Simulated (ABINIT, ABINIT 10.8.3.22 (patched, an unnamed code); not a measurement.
## GaN (F-43m): G0W0 on several meshes in ABINIT

Wanted: mesh dependence and cost of G0W0 for GaN (F-43m).

Calculated with ABINIT 10.8.3.22 (patched build); LDA and many-body steps on it, plane waves.

Report form: the programs' logs are mostly left out.

## (1) The starting structure

The structure is cubic, space group F-43m (No. 216). Conventional cell: a = 4.507 Å, b = 4.507 Å, c = 4.507 Å, α = 90.00°, β = 90.00°, γ = 90.00°. Ga has 4 N at 1.95 Å nearest. Nearest to N lie 4 Ga at 1.95 Å. Farther neighbours and most contacts between anions are not listed.

Structure file:

```cif
data_structure
_symmetry_space_group_name_H-M 'P 1'
_symmetry_Int_Tables_number 1
_cell_length_a 3.1869
_cell_length_b 3.1869
_cell_length_c 3.1869
_cell_angle_alpha 60.000
_cell_angle_beta 60.000
_cell_angle_gamma 60.000
_cell_volume 22.89
loop_
_atom_site_label
_atom_site_type_symbol
_atom_site_fract_x
_atom_site_fract_y
_atom_site_fract_z
_atom_site_occupancy
Ga1 Ga 0.00000 0.00000 0.00000 1
N2 N 0.75000 0.75000 0.75000 1
```

The cell and positions are those that the Materials Project relaxed with its own functionals (PBE, PBE+U or r2SCAN), kept fixed. This is not the form that GaN usually takes at ambient conditions.

## (2) Empty states on the mesh, 4×4×4 mesh, 83 bands

This step: ABINIT 10.8.3.22 (patched build); DFT, LDA, plane waves, norm-conserving pseudopotentials.

The sums over transitions need many empty states on a uniform mesh; this step solves for them.

run.abi

```
acell 3*1.0 Angstrom
rprim 
  0.000000000000 2.253500607500 2.253500607500
  2.253500607500 0.000000000000 2.253500607500
  2.253500607500 2.253500607500 0.000000000000
ntypat 2
znucl 31 7
natom 2
typat 1 2
xred 
  0.000000000000 0.000000000000 0.000000000000
  0.750000000000 0.750000000000 0.750000000000
pp_dirpath "pseudos"
pseudos "Ga.upf, N.upf"
ecut 36
ngkpt 4 4 4
nshiftk 1
shiftk 0 0 0
kptopt 1
chksymbreak 0
iscf -2
irdden 1
istwfk *1
nband 83
nbdbuf 6
tolwfr 1e-09
nstep 60
prtvol 0
indata_prefix "in"
outdata_prefix "out"
tmpdata_prefix "tmp"
```

The run is started by

```bash
$ abinit run.abi > log
```

It took 26 s on 1 MPI rank of Arm Neoverse V1, shared host; peak memory 0.07 GiB.

Numbers from this step:

| Item | Value |
| --- | --- |
| gap | 1.770 eV |
| k of the valence top | 0, 0, 0 |
| k of the conduction bottom | 0, 0, 0 |
| least direct gap | 1.770 eV |
| k points computed | 8 |
| lowest point of the top converged band, above the valence top | 107.4101 eV |

On this mesh the gap is 1.770 eV.

The density comes from a self-consistent run that is not shown.

## (3) Screening, 4×4×4 mesh, 36 bands, screening to 141.5 eV

The RPA dielectric matrix is built and inverted for each q.

This step: RPA screening on LDA, plane waves, norm-conserving pseudopotentials.

run.abi, as its differences from that of step 2:

```diff
@@ -20,10 +20,11 @@
 chksymbreak 0
-iscf -2
-irdden 1
 istwfk *1
-nband 83
-nbdbuf 6
-tolwfr 1e-09
-nstep 60
-prtvol 0
+occopt 1
+irdwfk 1
+optdriver 3
+nband 36
+ecuteps 5.2
+inclvkb 2
+awtr 1
+symchi 1
 indata_prefix "in"
```

The run is started by

```bash
$ abinit run.abi > log
```

Wall time 11 s (1 MPI rank); peak memory 0.13 GiB.

This step gave:

| Property | Result |
| --- | --- |
| ε∞ with local fields, on this mesh, along the program's q direction | 9.328 |
| the same without local fields | 9.962 |
| plasma frequency | 32.93 eV |
| plane waves in the screening matrix | 89 |

Local fields lower ε∞ by 6 %. On a Γ-centred mesh this coarse the value itself is usually too large, while a short band sum pulls it down.

## (4) 4×4×4

The self-energy is evaluated for the states that the input lists, and the levels follow from it, in one-shot runs by the linearised quasiparticle equation.

This step: G0W0 on LDA, plane waves, norm-conserving pseudopotentials.

run.abi, as its differences from that of step 3:

```diff
@@ -23,8 +23,15 @@
 irdwfk 1
-optdriver 3
+optdriver 4
 nband 36
+gwcalctyp 0
+ecutsigx 36
+symsigma 1
+nkptgw 1
+kptgw 
+  0.0000000000 0.0000000000 0.0000000000
+bdgw 
+  7 13
 ecuteps 5.2
-inclvkb 2
-awtr 1
-symchi 1
+irdscr 1
+ppmodel 1
 indata_prefix "in"
```

The run is started by

```bash
$ abinit run.abi > log
```

The job ended after 3.3 s (1 MPI rank; peak memory 0.14 GiB).

This step gave:

| Item | Value |
| --- | --- |
| G0W0 gap on the points computed | 2.246 eV |
| starting gap on the mesh | 1.770 eV |
| k of the valence top | 0, 0, 0 |
| k of the conduction bottom | 0, 0, 0 |
| Z at the valence top | 0.791 |
| Z at the conduction bottom | 0.814 |
| least direct G0W0 gap on the computed points | 2.246 eV |

The gap on the mesh goes from 1.77 eV to 2.25 eV, a correction of +0.48 eV.

## (5) Empty states on the mesh, 6×6×6 mesh, 40 bands

This step: DFT, LDA, plane waves, norm-conserving pseudopotentials.

run.abi, as its differences from that of step 4:

```diff
@@ -15,3 +15,3 @@
 ecut 36
-ngkpt 4 4 4
+ngkpt 6 6 6
 nshiftk 1
@@ -20,18 +20,10 @@
 chksymbreak 0
+iscf -2
+irdden 1
 istwfk *1
-occopt 1
-irdwfk 1
-optdriver 4
-nband 36
-gwcalctyp 0
-ecutsigx 36
-symsigma 1
-nkptgw 1
-kptgw 
-  0.0000000000 0.0000000000 0.0000000000
-bdgw 
-  7 13
-ecuteps 5.2
-irdscr 1
-ppmodel 1
+nband 40
+nbdbuf 4
+tolwfr 1e-09
+nstep 60
+prtvol 0
 indata_prefix "in"
```

The run is started by

```bash
$ abinit run.abi > log
```

Elapsed: 20 s, on 1 MPI rank; peak memory 0.07 GiB.

Numbers from this step:

- gap: 1.770 eV
- k of the valence top: 0, 0, 0
- k of the conduction bottom: 0, 0, 0
- least direct gap: 1.770 eV
- k points computed: 16
- lowest point of the top converged band, above the valence top: 53.9033 eV

On this mesh the gap is 1.770 eV.

## (6) Screening, 6×6×6 mesh, 36 bands, screening to 141.5 eV

This step: RPA screening on LDA, plane waves, norm-conserving pseudopotentials.

run.abi, as its differences from that of step 5:

```diff
@@ -20,10 +20,11 @@
 chksymbreak 0
-iscf -2
-irdden 1
 istwfk *1
-nband 40
-nbdbuf 4
-tolwfr 1e-09
-nstep 60
-prtvol 0
+occopt 1
+irdwfk 1
+optdriver 3
+nband 36
+ecuteps 5.2
+inclvkb 2
+awtr 1
+symchi 1
 indata_prefix "in"
```

The run is started by

```bash
$ abinit run.abi > log
```

Run time: 64 s. Hardware: 1 MPI rank; peak memory 0.2 GiB.

This step gave:

| Quantity | Value |
| --- | --- |
| ε∞ with local fields, on this mesh, along the program's q direction | 6.583 |
| the same without local fields | 7.037 |
| plasma frequency | 32.93 eV |
| plane waves in the screening matrix | 89 |

## (7) 6×6×6

This step: G0W0 on LDA, plane waves, norm-conserving pseudopotentials.

run.abi, as its differences from that of step 6:

```diff
@@ -23,8 +23,15 @@
 irdwfk 1
-optdriver 3
+optdriver 4
 nband 36
+gwcalctyp 0
+ecutsigx 36
+symsigma 1
+nkptgw 1
+kptgw 
+  0.0000000000 0.0000000000 0.0000000000
+bdgw 
+  7 13
 ecuteps 5.2
-inclvkb 2
-awtr 1
-symchi 1
+irdscr 1
+ppmodel 1
 indata_prefix "in"
```

The run is started by

```bash
$ abinit run.abi > log
```

Run time: 4.6 s. Hardware: 1 MPI rank; peak memory 0.23 GiB.

This step gave:

- G0W0 gap on the points computed: 2.308 eV
- starting gap on the mesh: 1.770 eV
- k of the valence top: 0, 0, 0
- k of the conduction bottom: 0, 0, 0
- Z at the valence top: 0.794
- Z at the conduction bottom: 0.818
- least direct G0W0 gap on the computed points: 2.308 eV

Against G0W0 in ABINIT (4×4×4 mesh, 36 bands, screening to 141.5 eV, Godby-Needs plasmon pole), the gap moves by +0.062 eV.

## (8) Side by side

Times are wall times on 1 MPI rank of Arm Neoverse V1, shared host, good to a factor of about two. A run's time includes the screening step that it read.

| run | mesh | bands | screening cutoff (eV) | DFT gap (eV) | gap on the mesh (eV) | direct (eV) | ε∞ used | time |
| --- | --- | --- | --- | --- | --- | --- | --- | --- |
| 4×4×4 | 4×4×4 | 36 | 141.5 | 1.770 | 2.246 | 2.246 | 9.33 | 14 s |
| 6×6×6 | 6×6×6 | 36 | 141.5 | 1.770 | 2.308 | 2.308 | 6.58 | 68 s |

## (9) Outcome

```
4×4×4        : 2.246 eV
6×6×6        : 2.308 eV
known limits : not at the basis limit; exchange with frozen shells missing; no spin-orbit coupling; coarse k mesh
```

In words: 6×6×6: +0.062 eV against 4×4×4. Bands and cutoff are finite, so the gap is not at the basis limit. The miss can reach some tenths of an eV and take either sign; the mesh is an error of its own. In the G0W0 runs levels were corrected at 1 k point alone, so a gap called «on the mesh» is the least over those, and an edge elsewhere would be missed. The 4×4×4 mesh is coarse for this cell, which bears on the long-range parts of exchange and screening. The norm-conserving file of at least one element keeps a d shell over frozen s and p shells of the same row. Exchange with those shells is missing from the self-energy, an error of 0.3 to 0.9 eV in cases checked, whose sign depends on which edge lies on those atoms. The many-body steps are scalar-relativistic: spin-orbit coupling is not in them.

[Paths, hosts, dates, memory and timing lines, banners, echoed tables and standing remarks are left out of the program output.]

[Logs are printed without paths, hosts, clocks, repeated set-up lines and the standing remarks that a program may print on its own settings, such as how far it seeks lower states.]

[Runs of the session that timed out or met a known fault of the program may be left out.]

[Hosts, paths, dates, database ids (printed as entryN), source tags and the programs' standing remarks are cut or masked in the printed files.]

[G0W0 gaps are taken among the corrected bands and points alone; a level outside them can change the order at an edge.]

[Where the unnamed code stands beside ABINIT at settings called matched, ABINIT's density can come from a denser mesh and the files from another edition; pairs whose starting gaps differed by over 0.03 eV were left out, so agreement reads better than it is.]
